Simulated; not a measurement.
## H_i (4-fold void) (+1) in a 96-atom cell of MgH2 (P4_2/mnm)

One charge state (+1) of a self-interstitial in MgH2 (P4_2/mnm), run in a cell of 96 host atoms with 1 H put in.

Program: an electronic-structure code. Level of theory: plane-wave PAW DFT, PBEsol; relaxation and single points of a defect supercell at fixed charge in a uniform background. Results are calculated unless marked as measured.

## Step 1: Starting point

The cell holds 97 atoms: 32 Mg and 65 H. Cell: a = 10.787 Å, b = 10.787 Å, c = 12.663 Å, α = 54.1°, β = 54.1°, γ = 71.9°. It derives from MgH2 (space group P4_2/mnm). Nearest the centre at fractional (0.438, 0.688, 0.562): H97 at 0.00 Å, H44 at 1.79 Å, H83 at 1.79 Å, H42 at 1.79 Å, H93 at 1.79 Å, Mg85 at 2.36 Å, Mg26 at 2.36 Å, Mg40 at 2.36 Å. The cell carries charge +1.

Screening for the image-charge correction: ε∞ = (4.16, 4.16, 4.21), ε0 = (11.89, 11.89, 8.50), from a response run on this crystal (DFPT, PBEsol) at that run's own cell.

The cell's shortest repeat is 10.8 Å.

## Step 2: Relaxing the atoms, PBEsol

Random displacements of about 0.05 Å break the site symmetry at the start, so that the relaxation can reach a distorted minimum if there is one. Forces are taken at the zone centre alone. The cell holds 1 electron fewer than the neutral one, with a uniform background that keeps it neutral on the whole.

qp1.relax_smeared/input.yaml

```yaml
crystal:
  lattice:
    - [0.0, 4.47718515, 3.0077407]
    - [4.47718515, 0.0, 3.0077407]
    - [4.47718515, 4.47718515, 0.0]
  atoms:
    - { symbol: Mg, position: [0.25, 0.25, 0.25] }
    - { symbol: Mg, position: [0.75, 0.75, 0.75] }
    - { symbol: Mg, position: [0.0, 0.0, 0.0] }
    - { symbol: Mg, position: [0.5, 0.5, 0.5] }
    - { symbol: H, position: [0.0, 0.0, 0.69554375] }
    - { symbol: H, position: [0.5, 0.5, 0.19554375] }
    - { symbol: H, position: [0.44554375, 0.05445625, 0.75] }
    - { symbol: H, position: [0.94554375, 0.55445625, 0.25] }
    - { symbol: H, position: [0.0, 0.0, 0.30445625] }
    - { symbol: H, position: [0.5, 0.5, 0.80445625] }
    - { symbol: H, position: [0.05445625, 0.44554375, 0.75] }
    - { symbol: H, position: [0.55445625, 0.94554375, 0.25] }
  supercell: [2, 2, 2]
  defects: [{ interstitial: { symbol: H, position: [0.4375, 0.6875, 0.5625] } }]
total_charge: 1
basis:
  ecutwfc: 420
  xc_grid: 2
hamiltonian:
  xc: pbesol
kpoints:
  mp_grid: { grid: [1, 1, 1] }
scf:
  occupations: { method: fermi_dirac, width: 0.01 }
  max_iter: 100
output:
  forces: true
  charged_corrections: { epsilon: [4.16, 4.16, 4.21], static_epsilon: [11.89, 11.89, 8.5] }
relax:
  f_tol: 0.01
  max_steps: 80
  random_displacement: { amplitude: 0.05, seed: 7 }
checkpoint:
  write: "../qp1.relax_smeared.run"
  compress: false
  write_wavefunctions: true
  write_every: 100000
```

The run is started by

```sh
$ dft run input.yaml --threads 4 --pin off --max-ram 7536MiB --backend cpu --events-out ev --progress --plain --runs-dir out
```

Numbers of over 12 decimals in the logs are rounded to 6 here.

Output:

```text
[... repeated set-up lines and file paths are left out, and long positions are rounded to six places ...]
Engine: dft, x86_64-unknown-linux-gnu
Pseudopotentials: kind: paw
Pseudopotential: Mg, paw, valence charge 10, recommended cutoff 420 eV (normal), Mg.paw
Pseudopotential: H, paw, valence charge 1, recommended cutoff 420 eV (normal), H.paw
Functional definition: PBEsol
  exchange = pbesol_x
  correlation = pbesol_c
Crystal: 97 atoms, lattice volume = 964.652 Å³
Basis set: ecut = 420 eV, 18765 PW (Γ), exchange–correlation on 150×150×180 points (8 copies of the dense FFT grid, shifted against one another)
Bands: 289, of which v1, the nominal top of the filled ones, is band 192 counted from 1 (191 counted from 0)
Symmetry: 1 space group operations
k-points: 1
Non-local potential: Mg, projectors of the file, l = 0: 3, l = 1: 2, l = 2: 1
Non-local potential: H, projectors of the file, l = 0: 2, l = 1: 1
PAW form: soft (Blöchl's): semilocal exchange-correlation on the pseudo side does not see the compensation charge
PAW frozen core: Mg, regenerated for the run's functional, and the local potential with it (the file was generated under x = pbe(κ = 0.804, μ = 0.219515), c = pbe(β = 0.066725))
PAW one-centre angular grid: Mg, 110 points (default); XC on 64 Gauss nodes
PAW one-centre angular grid: H, 110 points (default); XC on 64 Gauss nodes
Initial density: superposition of atomic densities (neutral atoms scaled as one to the charged cell's electrons: chi_scale 0, normalization atom), corrected by the library's trained network
Initial wavefunctions: pseudopotential atomic-orbital guess
Functional: x = pbesol(κ = 0.804, μ = 0.123457), c = pbesol(β = 0.046)
SCF iter   1: F=—  HF=-62221.602513 eV  |F-HF|=—  |Δ(HF+E_count)|=         —  Δρ=1.17e-2  dr2=2.03e0  ethr=1.77e-3  ⟨swp⟩=6.0  Hψ=1322  notcnv=0  defer=65
preconditioner: auto → Resta (q_TF=auto, 2.340 Å⁻¹)  ε∞=2.9  [insulator: Δε(μ)=2.145 eV  Ē_g=9.920 eV  σ=0.010 eV  W_gap=1.00  n_scr=200 (ndim 8)  ℏωp=13.5 eV  f_vac=0.000  D(μ)=0.00/eV (n_scr^D=0)  ε∞_Penn≈2.9]
SCF iter   2: F=—  HF=-62221.010307 eV  |F-HF|=—  |Δ(HF+E_count)|=   5.92e-1  Δρ=5.22e-3  dr2=3.53e-1  ethr=5.29e-4  ⟨swp⟩=2.0  Hψ=338  notcnv=0  defer=92
SCF iter   3: F=—  HF=-62220.874365 eV  |F-HF|=—  |Δ(HF+E_count)|=   1.36e-1  Δρ=1.00e-3  dr2=1.20e-2  ethr=9.19e-5  ⟨swp⟩=3.0  Hψ=269  notcnv=0  defer=92
SCF iter   4: F=—  HF=-62220.871820 eV  |F-HF|=—  |Δ(HF+E_count)|=   2.55e-3  Δρ=2.18e-4  dr2=3.51e-4  ethr=3.13e-6  ⟨swp⟩=2.0  Hψ=402  notcnv=0  defer=92
SCF iter   5: F=—  HF=-62220.871835 eV  |F-HF|=—  |Δ(HF+E_count)|=   1.52e-5  Δρ=4.57e-5  dr2=2.82e-5  ethr=9.15e-8  ⟨swp⟩=2.0  Hψ=261  notcnv=0  defer=92
SCF iter   6: F=-62220.871833 eV  HF=-62220.871833 eV  |F-HF|=3.17e-7  |Δ(HF+E_count)|=   2.33e-6  Δρ=1.05e-5  dr2=1.08e-6  ethr=6.51e-10  ⟨swp⟩=4.0  Hψ=864  notcnv=0
SCF 1 converged in 6 iterations: F = -62220.871833 eV  dr2 = 1.08e-6
  greatest PAW one-centre occupation: 1.000 electrons in one spin orbital (limit 2), on the Mg atom at site 3 (counted from 0), in its partial waves of l = 0
relax step   1: F+E_penalty+E_count = -62220.87183313 eV  Δ(F+E_penalty+E_count) = +0.000e0 eV  max|allowed force component| = 1.134e0 eV/Å  Δτ_max = 0.0000 Å  (6 SCF iters, dr2 threshold 2.50e-6 eV, accepted)
[... the SCF cycles and remarks between the steps are left out from here to the last step ...]
relax step   2: F+E_penalty+E_count = -62222.25902355 eV  Δ(F+E_penalty+E_count) = -1.387e0 eV  max|allowed force component| = 6.833e-1 eV/Å  Δτ_max = 0.1949 Å  (5 SCF iters, dr2 threshold 8.04e-5 eV, accepted)
relax step   3: F+E_penalty+E_count = -62222.74361913 eV  Δ(F+E_penalty+E_count) = -4.846e-1 eV  max|allowed force component| = 1.150e0 eV/Å  Δτ_max = 0.1951 Å  (5 SCF iters, dr2 threshold 2.92e-5 eV, accepted)
relax step   4: F+E_penalty+E_count = -62223.09943021 eV  Δ(F+E_penalty+E_count) = -3.558e-1 eV  max|allowed force component| = 6.257e-1 eV/Å  Δτ_max = 0.1903 Å  (4 SCF iters, dr2 threshold 1.00e-4 eV, accepted)
relax step   5: F+E_penalty+E_count = -62223.38470896 eV  Δ(F+E_penalty+E_count) = -2.853e-1 eV  max|allowed force component| = 4.423e-1 eV/Å  Δτ_max = 0.1925 Å  (4 SCF iters, dr2 threshold 1.00e-4 eV, accepted)
relax step   6: F+E_penalty+E_count = -62223.49889382 eV  Δ(F+E_penalty+E_count) = -1.142e-1 eV  max|allowed force component| = 2.946e-1 eV/Å  Δτ_max = 0.1777 Å  (4 SCF iters, dr2 threshold 5.79e-5 eV, accepted)
relax step   7: F+E_penalty+E_count = -62223.54908993 eV  Δ(F+E_penalty+E_count) = -5.020e-2 eV  max|allowed force component| = 3.250e-1 eV/Å  Δτ_max = 0.1943 Å  (4 SCF iters, dr2 threshold 3.85e-5 eV, accepted)
relax step   8: F+E_penalty+E_count = -62223.59069590 eV  Δ(F+E_penalty+E_count) = -4.161e-2 eV  max|allowed force component| = 6.009e-2 eV/Å  Δτ_max = 0.2000 Å  (4 SCF iters, dr2 threshold 4.69e-5 eV, accepted)
relax step   9: F+E_penalty+E_count = -62223.59574782 eV  Δ(F+E_penalty+E_count) = -5.052e-3 eV  max|allowed force component| = 1.261e-1 eV/Å  Δτ_max = 0.1838 Å  (6 SCF iters, dr2 threshold 2.26e-7 eV, accepted)
relax step  10: F+E_penalty+E_count = -62223.61043196 eV  Δ(F+E_penalty+E_count) = -1.468e-2 eV  max|allowed force component| = 9.064e-3 eV/Å  Δτ_max = 0.0674 Å  (5 SCF iters, dr2 threshold 9.94e-7 eV, accepted)
relax step  11: F+E_penalty+E_count = -62223.61043198 eV  Δ(F+E_penalty+E_count) = -1.629e-8 eV  max|allowed force component| = 9.060e-3 eV/Å  Δτ_max = 0.0000 Å  (2 SCF iters, accepted)
SCF iter   1: F=—  HF=-62223.611165 eV  |F-HF|=—  |Δ(HF+E_count)|=         —  Δρ=5.53e-4  dr2=1.76e-3  ethr=4.19e-6  ⟨swp⟩=6.0  Hψ=680  notcnv=0  defer=90
SCF iter   2: F=—  HF=-62223.610846 eV  |F-HF|=—  |Δ(HF+E_count)|=   3.20e-4  Δρ=2.49e-4  dr2=3.55e-4  ethr=4.59e-7  ⟨swp⟩=2.0  Hψ=347  notcnv=0  defer=90
SCF iter   3: F=—  HF=-62223.610808 eV  |F-HF|=—  |Δ(HF+E_count)|=   3.73e-5  Δρ=2.27e-5  dr2=6.28e-6  ethr=9.24e-8  ⟨swp⟩=2.0  Hψ=255  notcnv=0  defer=90
SCF iter   4: F=—  HF=-62223.610744 eV  |F-HF|=—  |Δ(HF+E_count)|=   6.45e-5  Δρ=3.40e-6  dr2=1.50e-7  ethr=1.64e-9  ⟨swp⟩=2.0  Hψ=261  notcnv=0  defer=90
SCF iter   5: F=-62223.610744 eV  HF=-62223.610744 eV  |F-HF|=2.20e-9  |Δ(HF+E_count)|=   8.60e-8  Δρ=7.41e-7  dr2=5.99e-9  ethr=2.60e-11  ⟨swp⟩=4.0  Hψ=691  notcnv=0
SCF 12 converged in 5 iterations: F = -62223.610744 eV  dr2 = 5.99e-9
relax step  12: F+E_penalty+E_count = -62223.61074378 eV  Δ(F+E_penalty+E_count) = -3.118e-4 eV  max|allowed force component| = 7.066e-3 eV/Å  Δτ_max = 0.0204 Å  (5 SCF iters, accepted)
NSCF: frozen V_eff on 1 k-points
the band table was solved once a step of the walk had ended and its energy, with any forces and stress, was formed, with the checks that follow a solve (1130 applications of the Hamiltonian). They found nothing against the state; [...]
SCF converged after 5 iterations
Free energy (F): -62223.610744 eV
Harris-Foulkes:  -62223.610744 eV  (|F-HF|=2.20e-9)
Internal energy: -62223.610744 eV  (E = F + TS)
E sigma→0 (E₀):  -62223.610744 eV
Fermi energy:    3.811209 eV
--- Per-component energies (eV) ---
  E_band       = -11927.163127
  E_kinetic    = 3316.154330
  E_local      = -54983.202507  (includes V_loc(G=0)·N_el)
  E_nonlocal   = 3155.784980
  E_hartree    = 19705.839279
  E_xc         = -1496.425577
  E_vxc        = -1944.870997  (∫ρ·V_xc dr)
  E_paw        = -9022.986390  (= ΣΔE_a)
  E_vpaw       = -882.625172  (= ΣTr[D̂ρ^β])
  E_aug_tail   = -0.082109  (compensation charges beyond the density's cutoff)
  E_ewald      = -22900.576343
  E_core_change = 1.883593  (= ΣΔE_core)
  E_smearing   = -0.000000  (= −TS)
  E_closure    = -0.000000  (closes the sum)
  E_deformation_potential = 10.172995  (in the stress; not in F)
  Σ components = -62223.610744   (vs F -62223.610744, Δ=0.00e0)
--- Forces (eV/Å), atoms counted from 1 ---
  atom   1  Mg     0.00134165    -0.00168910     0.00017786
  atom   2  Mg     0.00172653     0.00054785    -0.00011248
  [... 21 atoms left out ...]
  atom  24  H     -0.00092586    -0.00086318     0.00032688
  [... 1 atom left out ...]
  atom  26  Mg    -0.00089657     0.00146007     0.00249552
  [... 13 atoms left out ...]
  atom  40  Mg    -0.00173476     0.00706649    -0.00177065
  [... 1 atom left out ...]
  atom  42  H     -0.00071413    -0.00223824     0.00012391
  [... 1 atom left out ...]
  atom  44  H      0.00338409    -0.00114432     0.00339341
  [... 38 atoms left out ...]
  atom  83  H     -0.00095573    -0.00138382     0.00094185
  [... 1 atom left out ...]
  atom  85  Mg     0.00153504     0.00105965     0.00101618
  [... 1 atom left out ...]
  atom  87  Mg     0.00126217     0.00181638     0.00063998
  [... 5 atoms left out ...]
  atom  93  H     -0.00137246    -0.00183617    -0.00248411
  [... 3 atoms left out ...]
  atom  97  H     -0.00382017     0.00202782    -0.00294427
  max |Σ_I F_I| component: 1.75e-5 eV/Å
--- Charged-cell corrections in eV (Makov–Payne, q = +1.000 e, ε = [11.890, 11.890, 8.500]) ---
  F (periodic)     = -62223.610744  (uncorrected; the corrections below are reported, never added to it)
  E_corr1          = +0.197949  (monopole, q²α_M/2ε̄L, of the cell on which ε is isotropic)
  F Makov-Payne    = -62223.412795  (F + E_corr1; no measured alignment; for a localised charge, not one spread in a band: unchecked)
  no potential alignment in this run, which stands beside a crystal: run the host's input off dft write-host-input, and read the two finished runs by dft place-levels (neither reads a slab, a wire or a sheet, whose cell leaves a vacuum)
--- Band table (eV) ---
  k-point 0: bands = ["-71.5780", "-71.5773", "-71.4889", "-71.2672", [... 281 left out ...] "12.9116", "12.9327", "12.9433", "12.9615"]
--- Relaxed structure (12 steps of the walk, 12 accepted, 0 SCFs on fresh bases) ---
  F+E_penalty+E_count = -62223.61074378 eV   max|allowed force component| = 7.066e-3 eV/Å
  atoms:
    - { symbol: Mg, position: [0.124083, 0.124634, 0.124548] }
    - { symbol: Mg, position: [0.373156, 0.382232, 0.371090] }
    [... 21 atoms left out ...]
    - { symbol: H, position: [0.277628, 0.472410, 0.625523] }
    [... 1 atom left out ...]
    - { symbol: Mg, position: [0.373668, 0.874928, 0.372049] }
    [... 13 atoms left out ...]
    - { symbol: Mg, position: [0.213095, 0.759360, 0.762516] }
    [... 1 atom left out ...]
    - { symbol: H, position: [0.253589, 0.750036, 0.598751] }
    [... 1 atom left out ...]
    - { symbol: H, position: [0.477560, 0.769908, 0.655908] }
    [... 38 atoms left out ...]
    - { symbol: H, position: [0.525715, 0.722907, 0.376617] }
    [... 1 atom left out ...]
    - { symbol: Mg, position: [0.651341, 0.597468, 0.624411] }
    [... 1 atom left out ...]
    - { symbol: Mg, position: [0.499897, 0.499941, 0.498670] }
    [... 5 atoms left out ...]
    - { symbol: H, position: [0.501428, 0.507527, 0.648157] }
    [... 3 atoms left out ...]
    - { symbol: H, position: [0.477773, 0.770550, 0.593103] }
```

Run time: 34 s. Hardware: 4 threads of Intel Xeon Platinum 8375C at 2.90GHz (Ice Lake), shared host; peak memory 1.3 GiB.

The steps of the relaxation:

```tsv
step	energy less that of the first step (eV)	largest force component (eV/Å)
1	0.0000	1.1341
2	-1.3872	0.6833
3	-1.8718	1.1502
4	-2.2276	0.6257
5	-2.5129	0.4423
6	-2.6271	0.2946
7	-2.6773	0.3250
8	-2.7189	0.0601
9	-2.7239	0.1261
10	-2.7386	0.0091
11	-2.7386	0.0091
12	-2.7389	0.0071
```

The atoms that moved most (Å, from the sites as typed, ahead of the random displacement, the mean shift of all atoms taken out):

```tsv
atom	dx	dy	dz	length
H97	1.014	0.637	0.742	1.408
H44	0.207	0.322	-0.015	0.383
Mg85	-0.256	0.233	-0.007	0.346
Mg40	0.192	-0.216	-0.166	0.333
Mg63	0.187	-0.209	0.151	0.319
H72	-0.147	0.135	-0.007	0.200
H47	0.050	-0.068	-0.171	0.191
H59	0.050	-0.067	0.152	0.174
```

The largest force component ends at 0.0071 eV/Å, within the tolerance of 0.01 eV/Å. The energy fell by 2.74 eV, counted from the randomly displaced start.

Neighbours of H97 at the end:

```tsv
atom	distance (Å)
H44	0.790
Mg85	2.231
Mg63	2.341
Mg40	2.343
H42	2.452
H53	2.453
H93	2.457
H82	2.458
```

Among the atoms that came to bonding distance: H44–H97 0.79 Å (from 1.79).

(Continued in part 2 of 2.)

[Logs are printed without paths, hosts, clocks, repeated set-up lines and the standing remarks that a program may print on its own settings, such as how far it seeks lower states.]

[Hosts, paths, dates, database ids (printed as entryN), source tags and the programs' standing remarks are cut or masked in the printed files.]

[A defect's name tells the site on which it was built; relaxed atoms can leave that site.]

[For some hosts the program warned that the k-mesh of the response run may be too coarse for force constants and the static dielectric constant; such warnings are not shown here.]
